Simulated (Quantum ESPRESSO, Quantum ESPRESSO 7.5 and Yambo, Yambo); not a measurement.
## How the form of the self-energy moves the gap of WS2 (2H monolayer)

Aim: compare treatments of exchange, screening and correlation for the gap of WS2 (2H monolayer).

Method: PBE and many-body steps on it, plane waves, in Quantum ESPRESSO 7.5 and Yambo 5.3.0.

**What was measured.**

- Gap 2.27 eV: quasiparticle gap, capped by bilayer graphene, n=1 energy plus inferred exciton binding energy; reflectance contrast spectroscopy with empirical scaling; 70 K; monolayer (exfoliated monolayer covered with bilayer graphene) on fused silica (“Coulomb engineering of the bandgap and excitons in two-dimensional materials”, 2017, pmc:5418602).

- Gap 2.14 eV: transport (quasiparticle) gap of monolayer from electron and hole threshold voltage difference; ionic liquid gated FET transport; 240 K; monolayer (exfoliated monolayer on SiO2/Si covered by DEME-TFSI ionic liquid) (“Mono- and Bilayer WS2 Light-Emitting Transistors”, 2014, arxiv:1403.7551).

- Gap 2.73 eV: single-particle (quasiparticle) direct gap at K; two-photon photoluminescence excitation; monolayer (mechanically exfoliated monolayer) (“Exciton Binding Energy of Monolayer WS2”, 2014, arxiv:1403.5108).

- Gap 1.985 eV: optical gap: neutral A exciton PL peak position (not the exciton binding energy); photoluminescence, Lorentzian decomposition; monolayer (as-prepared CVD monolayer on SiO2/Si) on SiO2/Si (“Control of Radiative Exciton Recombination by Charge Transfer Induced Surface Dipoles in MoS2 and WS2 Monolayers”, 2016, pmc:4823649).

- Gap 1.97 eV: optical gap, A exciton PL peak; confocal photoluminescence; monolayer (as-grown CVD monolayer shell on sapphire) on sapphire (“Nanoscale Raman Characterization of a 2D Semiconductor Lateral Heterostructure Interface”, 2021, arxiv:2111.00135).

This is a selection; 30 further reports are not listed.

## (1) Set-up

The cell holds 3 atoms: 1 W and 2 S. Cell: a = 3.187 Å, b = 3.187 Å, c = 16.000 Å, α = 90.0°, β = 90.0°, γ = 120.0°. Vacuum lies along c.

The structure was relaxed with PBE. The runs that relaxed it are not among those shown. Spin-orbit coupling is left out unless a step names it.

## (2) Empty states on the mesh, 9×9×1 mesh, 381 bands

This step: Quantum ESPRESSO 7.5; DFT, PBE, plane waves, norm-conserving pseudopotentials.

The sums over transitions need many empty states on a uniform mesh; this step solves for them.

pw.in

```
&control
  calculation = 'nscf'
  prefix = 'x'
  outdir = 'o'
  pseudo_dir = 'pseudo'
/
&system
  ibrav = 0
  nat = 3
  ntyp = 2
  ecutwfc = 62.0
  nbnd = 381
  force_symmorphic = .true.
/
&electrons
  conv_thr = 1e-9
  electron_maxstep = 80
  diago_full_acc = .true.
  diago_thr_init = 5e-6
/
ATOMIC_SPECIES
  W 183.84 W.upf
  S 32.06 S.upf
CELL_PARAMETERS angstrom
  3.1869316859 0.0000000000 0.0000000000
  -1.5934658430 2.7599638001 0.0000000000
  0.0000000000 0.0000000000 16.0000000000
ATOMIC_POSITIONS crystal
  W 0.3333333333 0.6666666667 0.5000000000
  S 0.6666666667 0.3333333333 0.5982131477
  S 0.6666666667 0.3333333333 0.4017868523
K_POINTS automatic
  9 9 1 0 0 0
```

On the command line:

```sh
OMP_NUM_THREADS=1 mpirun -n 8 pw.x -nk 4 -in pw.in > pw.out
```

Log:

```text
Program PWSCF v.7.5 starts

     This program is part of the open-source Quantum ESPRESSO suite
     for quantum simulation of materials; please cite
         "P. Giannozzi et al., J. Phys.:Condens. Matter 21 395502 (2009);
         "P. Giannozzi et al., J. Phys.:Condens. Matter 29 465901 (2017);
         "P. Giannozzi et al., J. Chem. Phys. 152 154105 (2020);
     in publications or presentations arising from this work. More details at

     Atomic positions and unit cell read from directory:
     o/x.save/

     Message from routine setup:
[...]
31.9889  32.2086  32.5204  32.8810  32.9544  33.1049  33.5840  34.3270
     [... 36 further rows ...]
   105.4370 105.5852 106.1450 106.1462 106.4489 106.9548 106.9642 107.1216
   107.3175 107.4633 107.7318 108.0216 108.0571

          k = 0.0000 0.3849 0.0000 (  7849 PWs)   bands (ev):

     [... further k-points ...]

     highest occupied, lowest unoccupied level (ev):     0.6479    2.4592

     XML data file, pseudopotentials, collected wavefunctions

=------------------------------------------------------------------------------=
   JOB DONE.
=------------------------------------------------------------------------------=
```

Elapsed: 81 s, on 8 MPI ranks of Arm Neoverse V2, shared host; peak memory 1.6 GiB.

Numbers from this step:

```yaml
gap: 1.811 eV
k_of_the_valence_top: 0.3333, 0.3333, 0
k_of_the_conduction_bottom: 0.3333, 0.3333, 0
least_direct_gap: 1.811 eV
k_points_computed: 12
lowest_point_of_the_top_converged_band_above_the_valence_top: 105.7447 eV
```

On this mesh the gap is 1.811 eV.

The density comes from a self-consistent run that is not shown.

## (3) Conversion and set-up

This step: Yambo 5.3.0; conversion and set-up on PBE, plane waves, norm-conserving pseudopotentials.

The states are converted to the many-body program's format and the q mesh is built.

On the command line:

```sh
(cd o/x.save; p2y > p2y.log; mv SAVE ../..); yambo > setup.log
```

Log:

```text
 Yambo, version 5.3.0

 [02] CORE Variables Setup
 =========================

  [02.01] Unit cells
  ==================

  Cell kind             :  HCP
  Atoms in the cell     :  W  S
  number of W  atoms    :  1
  number of S  atoms    :  2

  List of atomic masses
  Mass of W     :  183.8400
  Mass of S     :  32.06000

  List of atomic coordinates    : [cc]
  W1       : -0.36411E-09   3.4771       15.118      order 1
  S1       :   3.01121   1.73853  18.08734  order 2
  S2       :   3.01121   1.73853  12.14827  order 3

[...]
K/Q-points units:
 rlu = crystal or reduced units; cc = cartesian coordinates; iku = interal k-units

 Q [ 1]         [rlu]:  0.000000  0.000000  0.000000
 Q [ 2]         [rlu]:  0.44192E-17  0.11111       0.0000
 Q [ 3]         [rlu]:  0.88385E-17  0.22222       0.0000
[...]
Q [ 8]         [rlu]:  0.111111  0.333333  0.000000
 Q [ 9]         [rlu]:  0.111111  0.444444  0.000000
 Q [10]         [rlu]:  0.222222  0.222222  0.000000
 Q [11]         [rlu]:  0.222222  0.333333  0.000000
 Q [12]         [rlu]:  0.333333  0.333333  0.000000

  [03.01] X indexes
  =================

   [03.01.01] Sigma indexes
   ========================

 [06] Game Over & Game summary
```

## (4) G0W0, Godby-Needs plasmon pole

Now the one-shot GW correction: screening in the RPA, then the self-energy of the levels asked for.

This step: G0W0 on PBE, plane waves, norm-conserving pseudopotentials.

gw2.in

```
HF_and_locXC
gw0
dyson
ppa
em1d
rim_cut
rim_w
RandQpts= 3000000
RandGvec= 100 RL
CUTGeo= "slab z"
RandGvecW= 9 RL
EXXRLvcs= 62 Ry
VXCRLvcs= 248 Ry
Chimod= "HARTREE"
% BndsRnXp
 1 | 184 |
%
NGsBlkXp= 13 Ry
% LongDrXp
 1 | 1 | 0 |
%
% GbndRnge
 1 | 184 |
%
DysSolver= "n"
ExtendOut
PPAPntXp= 27.21138 eV
% QPkrange
 12 | 12 | 12 | 15 |
 1 | 1 | 12 | 15 |
%
```

On the command line:

```sh
OMP_NUM_THREADS=1 mpirun -n 8 yambo -F gw2.in -J gw2 -C gw2 > gw2.log
```

Log:

```text
 Yambo, version 5.3.0

 [02] CORE Variables Setup
 =========================

  [... cell, symmetries and grids as in the set-up ...]

  [02.05] Energies & Occupations
  ==============================

  [X] === General ===
  [X] Electronic Temperature                        :  0.000000  0.000000 [eV K]
  [X] Bosonic    Temperature                        :  0.000000  0.000000 [eV K]
  [X] Finite Temperature mode                       : no
  [X] El. density                                   :  0.18475E+24 [cm-3]
  [X] Fermi Level                                   :  0.647894 [eV]

  [X] === Gaps and Widths ===
  [X] Conduction Band Min                           :  1.811259 [eV]
  [X] Valence Band Max                              :  0.000000 [eV]
  [X] Filled Bands                                  :  13
  [X] Empty Bands                                   :    14   381
  [X] Direct Gap                                    :  1.811259 [eV]
  [X] Direct Gap localized at k                     :  12
  [X] Indirect Gap                                  :  1.811259 [eV]
  [X] Indirect Gap between kpts                     :  12  12
  [X] Last valence band width                       :  1.187907 [eV]
  [X] 1st conduction band width                     :  1.058884 [eV]

 [03] Transferred momenta grid and indexing
 ==========================================

 IBZ Q-points                                      :  12
 BZ  Q-points                                      :   81

 K/Q-points units:
 rlu = crystal or reduced units; cc = cartesian coordinates; iku = interal k-units

 Q [ 1]         [rlu]:  0.000000  0.000000  0.000000
 Q [ 2]         [rlu]:  0.44192E-17  0.11111       0.0000
 Q [ 3]         [rlu]:  0.88385E-17  0.22222       0.0000
 Q [ 4]         [rlu]:  0.13258E-16  0.33333       0.0000
 Q [ 5]         [rlu]:  0.17677E-16  0.44444       0.0000
 Q [ 6]         [rlu]:  0.111111  0.111111  0.000000
 Q [ 7]         [rlu]:  0.111111  0.222222  0.000000
 Q [ 8]         [rlu]:  0.111111  0.333333  0.000000
 Q [ 9]         [rlu]:  0.111111  0.444444  0.000000
 Q [10]         [rlu]:  0.222222  0.222222  0.000000
 Q [11]         [rlu]:  0.222222  0.333333  0.000000
 Q [12]         [rlu]:  0.333333  0.333333  0.000000

 [04] Coloumb potential Random Integration (RIM)
 ===============================================

 Performing RIM of v_slab

  [04.01] RIM initialization
  ==========================

  * Diagonal components only detected *

  8 x (sBL volume)        :  0.025796 [a.u.]
  sBZ random points       :  3000000
  Points outside the sBZ  :  24001124
  RL volume               :  0.261184 [a.u.]
  Integrated volume       :  0.261172 [a.u.]

  [04.02] RIM integrals
  =====================

  Gamma point sphere radius             :  0.031430 [a.u.]
  Points outside the sphere             :  2398760
  [Int_sBZ(q=0) 1/q^2]*(Vol_sBZ)^(-1/3) =:  7.374957
                                 should be <:  7.795600

  Summary of Coulomb integrals for non-metallic bands |Q|[au] RIM/Bare

  Q [1] 0.100000E-4 0.946041 * Q [2] 0.133855 0.949088
  Q [6] 0.231844 1.008292 * Q [3] 0.267710 1.013004
  Q [7] 0.354147 1.014125 * Q [4] 0.401565 1.012619
  Q [10] 0.463688 1.010442 * Q [8] 0.482622 1.009791
  Q [5] 0.535421 1.008210 * Q [11] 0.583461 1.007028
  Q [9] 0.613401 1.006381 * Q [12] 0.695532 1.005001
  Non-periodic chartesian directions : none
  Optical renormalization            :  30.23562 [au]
  Polarizability dimension           : length

 [05] Coloumb potential CutOffslab
 =================================

 Cut directionsZ
 Slab Cutoff:Z
 Symmetry test passed : yes

 [WARNING] [Xp] User bands 1-184 break level degeneracy

 [06] Dipoles
 ============

  [06.01] Setup: observables and procedures
  =========================================

  [WARNING] [x,Vnl] slows the Dipoles computation. To neglect it rename the ns.kb_pp file

 [07] Dynamic Dielectric Matrix (PPA)
 ====================================

 [SLK-Inversion]  Pools        :  2
 [SLK-Inversion]  BLACS grid   :  2  2

[...]
<13|nlXC|13> = -15.29438 -0.26244E-17 <13|lXC|13> = -14.44352 -0.34500E-27
 <14|nlXC|14> = -10.50545  0.99770E-18 <14|lXC|14> = -15.14422  0.37763E-15
 <15|nlXC|15> = -10.50545 -0.78734E-18 <15|lXC|15> = -15.14422 -0.38195E-31

  Corrections @ K [12] :  [eV]
 <12|nlXC|12> = -17.31749  0.12231E-16 <12|lXC|12> = -14.09718  0.94408E-16
 <13|nlXC|13> = -15.61092  0.24682E-18 <13|lXC|13> = -15.21874  0.23602E-16
 <14|nlXC|14> = -12.09052  0.51953E-18 <14|lXC|14> = -16.30594 -0.18882E-15
 <15|nlXC|15> = -9.213285 -0.38233E-18 <15|lXC|15> = -14.23274 -0.17702E-16

  [08.01] Hartree-Fock occupations report
  =======================================

  [Hartree-Fock] === General ===
  [Hartree-Fock] Electronic Temperature             :  0.000000  0.000000 [eV K]
  [Hartree-Fock] Bosonic    Temperature             :  0.000000  0.000000 [eV K]
  [Hartree-Fock] Finite Temperature mode            : no
  [Hartree-Fock] El. density                        :  0.18475E+24 [cm-3]
  [Hartree-Fock] Fermi Level                        :  0.647894 [eV]

  [Hartree-Fock] === Gaps and Widths ===
  [Hartree-Fock] Conduction Band Min                :  2.095872 [eV]
  [Hartree-Fock] Valence Band Max                   : -0.156995 [eV]
  [Hartree-Fock] Filled Bands                       :  13
  [Hartree-Fock] Empty Bands                        :    14   381
  [Hartree-Fock] Direct Gap                         :  2.707805 [eV]
  [Hartree-Fock] Direct Gap localized at k          :  11
  [Hartree-Fock] Indirect Gap                       :  2.252867 [eV]
  [Hartree-Fock] Indirect Gap between kpts          :   2   7
  [Hartree-Fock] Last valence band width            :  1.030912 [eV]
  [Hartree-Fock] 1st conduction band width          :  5.413036 [eV]

 [09] Dyson equation: Newton solver
 ==================================

  [09.01] RIM-W interpolation
  ===========================

  [WARNING] RIM-W works only for 2D semiconductors with slab cutoff
  Found compatible q grid: 2D
  q_min[ 1 ]:  0.11111      0.40891E-11   0.0000     [rlu]
   0.111111  0.055556  0.000000 [iku]
  q_min[ 2 ]:  0.44192E-17  0.11111       0.0000     [rlu]
   0.44192E-17  0.11111       0.0000     [iku]
  G-vectors :   9
  G-vectors loaded:   63
  Number of interpolated frequencies:  2

  Evaluating coefficients q = 0
  Evaluating coefficients q = 0

  [09.02] RIM-W integrals
  =======================

  8 x (sBL volume)        :  0.025796 [a.u.]
  sBZ random points       :  3000000
  Points outside the sBZ  :  24001124
  RL volume               :  0.261184 [a.u.]
  Integrated volume       :  0.261172 [a.u.]

  [09.03] RIM integrals
  =====================

  Comparison between head Wc = W - v averages: < Wc > [au] RIM-W/RIM

   < -Wc [Q = 1] > 0.278022E-1 0.391997E-4 * < -Wc [Q = 2] > 0.005186 0.005067
   < -Wc [Q = 3] > 0.001077 0.001061 * < -Wc [Q = 4] > 0.390064E-3 0.386691E-3
   < -Wc [Q = 5] > 0.183861E-3 0.182842E-3 * < -Wc [Q = 6] > 0.001524 0.001497
   < -Wc [Q = 7] > 0.537656E-3 0.532316E-3 * < -Wc [Q = 8] > 0.242349E-3 0.240909E-3
   < -Wc [Q = 9] > 0.127734E-3 0.127207E-3 * < -Wc [Q = 10] > 0.269560E-3 0.267934E-3
   < -Wc [Q = 11] > 0.146800E-3 0.146215E-3 * < -Wc [Q = 12] > 0.908565E-4 0.905911E-4

  Comparison between head Wc = W - v averages: < Wc > [au] RIM-W/RIM

   < -Wc [G = 1,G`=0] > 0.278022E-1 0.391997E-4 * < -Wc [G = 2,G`=0] >-0.001383 0.000000
   < -Wc [G = 3,G`=0] >-0.001383 0.000000 * < -Wc [G = 4,G`=0] >-0.652781E-6  0.00000
   < -Wc [G = 5,G`=0] >-0.652781E-6  0.00000 * < -Wc [G = 6,G`=0] > 0.100187E-3  0.00000
   < -Wc [G = 7,G`=0] > 0.100187E-3  0.00000 * < -Wc [G = 8,G`=0] >-0.143005E-4  0.00000
   < -Wc [G = 9,G`=0] >-0.143005E-4  0.00000

 [10] G0W0 (W PPA)
 =================

 [  GW  ] Bands range     :    1  184
 [GW/PPA] G damping       :  0.100000 [eV]

 QP @ state[ 1 ] K range:  1  1
 QP @ state[ 1 ] b range:  12  15
 QP @ state[ 2 ] K range:  12  12
 QP @ state[ 2 ] b range:  12  15

  Sc/G bands                                       :    1  184
  Sc/G damping                                     :  0.100000 ev
  Sc bands terminator                              : no
  Sx RL components                                 :   7845

  QP @ state[ 1 ] K range                          :  1  1
  QP @ state[ 1 ] b range                          :  12  15
  QP @ state[ 2 ] K range                          :  12  12
  QP @ state[ 2 ] b range                          :  12  15
  GF energies kind                                 : Perdew, Burke & Ernzerhof(X)+Perdew, Burke & Ernzerhof(C)
  GF WF`s kind                                     : Perdew, Burke & Ernzerhof(X)+Perdew, Burke & Ernzerhof(C)
  Xs energies kind                                 : Perdew, Burke & Ernzerhof(X)+Perdew, Burke & Ernzerhof(C)
  Xs WF`s kind                                     : Perdew, Burke & Ernzerhof(X)+Perdew, Burke & Ernzerhof(C)

 [14] Game Over & Game summary
```

This step gave:

| Property | Result |
| --- | --- |
| G0W0 gap on the points computed | 2.841 eV |
| starting gap on the mesh | 1.811 eV |
| k of the valence top | 0.3333, 0.3333, 0 |
| k of the conduction bottom | 0.3333, 0.3333, 0 |
| least direct G0W0 gap on the computed points | 2.841 eV |
| Z at the valence top | 0.7646 |
| Z at the conduction bottom | 0.7639 |

The gap on the mesh goes from 1.81 eV to 2.84 eV, a correction of +1.03 eV.

[end of part 1 of 2]

[Paths, hosts, dates, memory and timing lines, banners, echoed tables and standing remarks are left out of the program output.]

[Logs are printed without paths, hosts, clocks, repeated set-up lines and the standing remarks that a program may print on its own settings, such as how far it seeks lower states.]

[Runs of the session that timed out or met a known fault of the program may be left out.]

[Hosts, paths, dates, database ids (printed as entryN), source tags and the programs' standing remarks are cut or masked in the printed files.]
